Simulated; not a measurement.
# AlN (F-43m): V_Al-Bi_N, q = −2, part 2 of 2

Aim: the structure, spin and electronic states of V_Al-Bi_N in AlN (F-43m) with charge −2. The model is a cell of 54 host atoms with 1 site emptied and Bi put on another atom's site.

Plane-wave PAW DFT, r2SCAN; relaxation and single points of a defect supercell at fixed charge in a uniform background.

So far: The structure; Relaxing the atoms, r2SCAN.

**3. Single point**

Level of this step: plane-wave PAW DFT, r2SCAN; single point of a charged defect supercell on the structure relaxed with r2SCAN; PAW set soft_1.

Defect states can disperse in a cell of this size, so the energy is taken again at a 2×2×2 shifted mesh, on the relaxed structure. This run also reports how far each state near the gap is spread, and the spin density at the nuclei.

The sampling is now a 2×2×2 shifted mesh.

The input, qm2_M1.point/input.yaml:

```yaml
crystal:
  checkpoint: "../qm2_M1.relax.run"
  host: checkpoint
total_charge: -2
basis:
  ecutwfc: 500
  xc_grid: 2
hamiltonian:
  xc: r2scan
  pseudopotentials: { kind: paw, paw: { folder: soft_1 } }
kpoints:
  mp_grid: { grid: [2, 2, 2], shift: [0.5, 0.5, 0.5] }
magnetization:
  spin_polarized: true
  initial_magnetization: 1
  spin_locking: { lock_magnetization: hard }
scf:
  occupations: { method: fermi_dirac, width: 0.01 }
  max_iter: 80
output:
  forces: true
  eigenvalues: true
  charged_corrections:
    epsilon: 4.64
    static_epsilon: 8.51
    defect_position: [0.375, 0.541667, 0.708333]
  eigenstates: { localisation: true }
  populations: true
  efg: {}
checkpoint:
  read: "../qm2_M1.relax.run"
  write: "../qm2_M1.point.run"
  compress: false
  write_wavefunctions: false
  write_every: 100000
```

Run with:

```bash
$ dft run input.yaml --threads 4 --pin off --max-ram 7536MiB --backend cpu --events-out ev --progress --plain --runs-dir out
```

Numbers of over 12 decimals in the logs are rounded to 6 here.

The log of the run:

```text
[...]
crystal.checkpoint: the structure is that of <dir>, a `relax` run, at its step 10: its result, under r2scan at a charge of -2 e; 53 atoms read, 0 with a starting moment; crystal.structure_sha256 for this input is
Bi: output.efg is read without spin–orbit coupling, which moves field gradients at and beside such atoms by some per cent and up to a factor of two; PAW files take it under magnetization.noncollinear and magnetization.spin_orbit
[...]
Crystal: 53 atoms, lattice volume = 563.102 Å³
Basis set: ecut = 500 eV, 14331 PW (Γ), exchange–correlation on 144×144×144 points (8 copies of the dense FFT grid, shifted against one another)
Bands: 166, of which v1, the nominal top of the filled ones, is band 113 counted from 1 (112 counted from 0)
Symmetry: 1 space group operations
[...]
k-points: 4 of 8 (time reversal used)
[...]
Stability of the state it starts from, as read at its close in the collinear treatment: not read, because the mixer in use, unlike msr1, does not test its closes by its own steps (another_mixer); its run was given moments
Starting moments: Σ|m| = 1 μB on 53 of 53 sites; this step starts from the density that it was given
[...]
SCF iter  11: F=-36523.677826 eV  HF=-36523.677826 eV  |F-HF|=3.58e-9  |Δ(HF+E_count)|=   1.58e-8  Δρ=8.60e-7 (↑8.60e-7 ↓8.56e-7)  dr2=1.20e-8  dr2_τ=1.20e-10  dr2_m=1.10e-10  M=1.000 μB ∫|m|=1.194 μB  ethr=1.66e-11  ⟨swp⟩=3.5  Hψ=3425  notcnv=0
SCF 1 converged in 11 iterations: F = -36523.677826 eV  dr2 = 1.20e-8
[...]
this state was not tested for a lower state beside it, because the mixer in use, unlike msr1, does not test its closes by its own steps (another_mixer; see scf.mixing.algorithm and scf.lower_state_search)
SCF converged after 11 iterations
Magnetization: 1.0000 μB (113.0000 up, 112.0000 down)
Absolute magnetization: 1.1908 μB (∫|ρ↑−ρ↓|, with the PAW one-centre terms)
[...]
Per-site moments (μB) at R_I (Å): [(-3.816598098288867e-5, 0.777839), (4.494580155911156e-5, 0.781894), (-3.0305753828565917e-5, 0.777584), [... 50 left out ...]
Free energy (F): -36523.677826 eV
[...]
Internal energy: -36523.677817 eV  (E = F + TS)
E sigma→0 (E₀):  -36523.677822 eV
Entropy (-TS):   -0.000009 eV (-0.000 meV/atom)
Fermi energy:    10.175536 (↑ 10.748884, ↓ 10.164346) eV
[...]
--- Forces (eV/Å), atoms counted from 1 ---
  atom   1  Al     0.06474033     0.02558483     0.03657615
  atom   2  N     -0.04977576    -0.04808010    -0.03472530
  [... 10 atoms left out ...]
  atom  13  Al     0.00677066     0.03256492     0.00425236
  [... 4 atoms left out ...]
  atom  18  N     -0.04582031     0.14071366     0.14086544
  [... 6 atoms left out ...]
  atom  25  Al    -0.11286032     0.16341460    -0.00617404
  [... 3 atoms left out ...]
  atom  29  Al     0.11404727    -0.00975050     0.11481463
  atom  30  Bi    -0.13864951    -0.40445646    -0.13585672
  atom  31  Al     0.11140737     0.15138422    -0.05506083
  [... 2 atoms left out ...]
  atom  34  N      0.14327685     0.14261468    -0.04821620
  atom  35  N     -0.18623950    -0.10179809    -0.18576832
  [... 10 atoms left out ...]
  atom  46  Al    -0.00583700     0.16319457    -0.11292406
  [... 3 atoms left out ...]
  atom  50  Al     0.00237886     0.03477934     0.00733214
  [... 3 atoms left out ...]
  max |Σ_I F_I| component: 4.38e-3 eV/Å
--- PAW observables at the nuclei: V_zz in 10²¹ V/m², potentials from the cell's mean, atoms counted from 1 ---
  [... 24 lines on atoms farther from the defect left out ...]
  atom  13  Al V_zz =    -1.920399   η = 0.4003   by run symmetry: allowed
            electrostatic potential = -1231.572550 V   contact ρ = 10108.353782 e/Å³   contact ρ_s (e/Å³): all electrons -0.030819, valence -0.030129
  [... 8 lines on atoms farther from the defect left out ...]
  atom  18  N  V_zz =    -0.978818   η = 0.2064   by run symmetry: allowed
[...]
atom  25  Al V_zz =    +2.039435   η = 0.2522   by run symmetry: allowed
[...]
atom  29  Al V_zz =    +1.809635   η = 0.5079   by run symmetry: allowed
[...]
atom  30  Bi V_zz =   +95.860859   η = 0.0721   by run symmetry: allowed
[...]
atom  31  Al V_zz =    -2.088207   η = 0.3012   by run symmetry: allowed
[...]
atom  34  N  V_zz =    -0.994727   η = 0.1993   by run symmetry: allowed
[...]
atom  35  N  V_zz =    -1.152006   η = 0.0707   by run symmetry: allowed
[...]
atom  46  Al V_zz =    +2.043773   η = 0.2477   by run symmetry: allowed
[...]
atom  50  Al V_zz =    -1.928034   η = 0.3987   by run symmetry: allowed
[...]
--- Charged-cell corrections in eV (Makov–Payne, q = -2.000 e, ε = 4.640 of the electrons, 8.510 with the ions) ---
[...]
E_corr1          = +2.170906  (monopole, q²α_M/2εL)
  F Makov-Payne    = n/a  (the rows are of the electrons' constant alone; dft place-levels tells what screens the charge)
[...]
--- Band table (eV; the first three rows and the last of 8) ---
[...]
[... further k-points left out ...]
--- Löwdin populations: 53 sites ---
  site symbol       q [e]    m [muB]
     0     Al      1.9052    -0.0003
     1      N      6.0624     0.0001
  [... 10 atoms left out ...]
    12     Al      1.9217    -0.0045
  [... 4 atoms left out ...]
    17      N      6.0939     0.1373
  [... 6 atoms left out ...]
    24     Al      2.2005     0.0870
  [... 3 atoms left out ...]
    28     Al      2.2151     0.0696
    29     Bi     14.6860     0.2187
    30     Al      1.9212    -0.0037
  [... 2 atoms left out ...]
    33      N      6.0944     0.1362
    34      N      6.1044     0.1138
  [... 10 atoms left out ...]
    45     Al      2.2003     0.0878
  [... 3 atoms left out ...]
    49     Al      1.9217    -0.0045
  [... 3 atoms left out ...]
  spilling = 0.008401 (of n_electrons = 225.000000)
```

Elapsed: 1.9 min, on 4 threads of Arm Neoverse V1, shared host; peak memory 3 GiB; 7.5 min of CPU time.

In the SCF lines HF is the Harris–Foulkes energy and dr2 the Hartree energy of the density residual, in eV; the loop may stop once dr2 is under the threshold and the program's other checks hold. Hψ counts applications of the Hamiltonian.

Under r2SCAN at a 2×2×2 shifted mesh the largest force component on this structure is 0.40 eV/Å, so it isn't at rest in these settings.

States next to the filling edge at the first k-point, on the run's own zero (eigenstates.tsv). The participation number counts the atoms that a state is spread over, of 53; bands count from 0.

```
spin  band  energy (eV)  occupation  participation  largest share on  share
down   106        6.809        1.00           32.9               N35   0.05
down   107        6.893        1.00           17.4               N35   0.14
down   108        7.444        1.00            7.2               N35   0.31
down   109        7.727        1.00            7.3               N34   0.23
down   110        9.861        1.00            8.5              Bi30   0.23
down   111       10.078        1.00            9.1              Bi30   0.24
down   112       10.852        0.00            9.5              Bi30   0.22
down   113       11.978        0.00           42.9              Al36   0.04
down   114       12.125        0.00           45.6               Al9   0.04
down   115       12.220        0.00           47.5              Al29   0.03
down   116       12.584        0.00           48.8               N37   0.03
  up   107        6.859        1.00           18.2               N35   0.13
  up   108        7.284        1.00            7.2               N35   0.31
  up   109        7.553        1.00            7.1               N34   0.24
  up   110        9.638        1.00            8.3              Bi30   0.23
  up   111        9.855        1.00            9.0              Bi30   0.25
  up   112       10.100        1.00            9.2              Bi30   0.21
  up   113       11.954        0.00           43.2              Al46   0.04
  up   114       12.075        0.00           45.2              Al25   0.04
  up   115       12.170        0.00           46.5              Al29   0.04
  up   116       12.570        0.00           48.9               N37   0.03
  up   117       12.819        0.00           41.0              Al25   0.06
```

Under r2SCAN at the first k-point of a 2×2×2 shifted mesh, the highest filled state is spin up, spread over 9 of 53 atoms, and the lowest empty one, 0.75 eV above it, is spin down, spread over 9 of 53 atoms.

Valence electrons by atom (Löwdin), nearest atoms first, with the excess over far atoms of the same element, which can also hold differences between inequivalent host sites (the log counts sites from 0):

```
atom  distance from the centre (Å)  electrons  excess
Bi30                          0.11     14.686       -
Al29                          2.47      2.215   0.308
Al25                          2.50      2.201   0.293
Al46                          2.50      2.200   0.293
 N18                          2.64      6.094   0.029
 N34                          2.64      6.094   0.029
 N35                          2.68      6.104   0.039
Al13                          3.22      1.922   0.014
```

The largest moments in the atoms' spheres: Bi30 0.12, N18 0.10, N34 0.10, N35 0.08, N41 0.03, N20 0.03 μB.

Contact couplings A = (2/3) μ0 ge μB gN μN ρs / (2S h), for each element's most abundant magnetic isotope:

```
atom  isotope  distance from the centre (Å)  contact spin density (e/Å³)  A (MHz)
Bi30    209Bi                          0.11                          104  11313.5
Al46     27Al                          2.50                        0.373     64.4
Al25     27Al                          2.50                        0.366     63.3
Al29     27Al                          2.47                        0.246     42.6
 N18      14N                          2.64                        0.426     20.4
 N34      14N                          2.64                        0.421     20.2
 N35      14N                          2.68                        0.343     16.4
 N41      14N                          3.87                        0.198      9.5
 N20      14N                          3.87                        0.197      9.4
 N24      14N                          3.86                        0.184      8.8
```

From the caveats of place-levels on the r2SCAN run of this state at a 2×2×2 shifted mesh, each cut to its opening words:

- charge −2 (1 μB): it parts from the run at its places by a charge that spreads by about 1.4 Å along one vector (1.3 Å or more is wide), by its potential at epsilon 4.64, taken [...]
- charge −2 (1 μB): its alignment with the host at atomic sites is doubtful: the mean over the far sites moves by +0.1036 eV from their farther parts to their nearer, more than [...]
- charge −2 (1 μB): its sublattices stand up to 0.0042 Å off the host's, which by the two runs' forces adds about +0.01 eV to its energy against the host's, and moves the band [...]
- charge −2 (1 μB): its displacements don't fall off away from the defect: farther atoms stand 0.023 Å off the host's places
- charge −2 (1 μB): flagged: stability check not made

**4. Results**

- charge: −2
- total moment: 1.00 μB, locked in the input
- energy gained in the first finished relaxation of this state as set up: 15.98 eV, from the randomly displaced start
- largest displacement from the ideal sites: 1.05 Å
- atoms nearest to the centre: Bi 0.11, Al 2.47, Al 2.50, Al 2.50, N 2.64, N 2.64, N 2.68 Å
- highest filled state at the first k-point: spin up, spread over 9 of 53 atoms
- lowest empty state at the first k-point: 0.75 eV above it, spin down, spread over 9 of 53 atoms

At charge −2 the cell relaxes by 15.98 eV from its start (a figure that depends in part on that start) in its first finished relaxation; after the last one (r2SCAN) atoms stand up to 1.05 Å from the ideal sites; at the first k-point the highest filled state is spread over 9 of 53 atoms and the lowest empty one lies 0.75 eV above it. place-levels (r2SCAN) holds charge −2 at 1 μB, and puts (−1/−2) at 4.02 eV and (−2/−3) at 4.14 eV (with band filling) above the valence top, with a gap of 3.92 eV. The energy fell by 15.976 eV from the randomly displaced start; against the sites as typed, Bi30 ends farthest off, by 1.05 Å, once the mean shift is taken out. Against a neutral run at the same places, place-levels reads the difference in charge as wide (1.40 Å where it is widest against the cell, wide from 1.31 Å); the carrier so read can be that of either run. What this leaves open: r2SCAN makes the gap too small and tends to spread out bound carriers; spin–orbit coupling, which can matter with heavy atoms, is left out; force components of up to 0.40 eV/Å remain in a run at the final settings.

[Logs are printed without paths, hosts, clocks, repeated set-up lines and the standing remarks that a program may print on its own settings, such as how far it seeks lower states.]

[Hosts, paths, dates, database ids (printed as entryN), source tags and the programs' standing remarks are cut or masked in the printed files.]

[A defect's name tells the site on which it was built; relaxed atoms can leave that site.]

[For some hosts the program warned that the k-mesh of the response run may be too coarse for force constants and the static dielectric constant; such warnings are not shown here.]
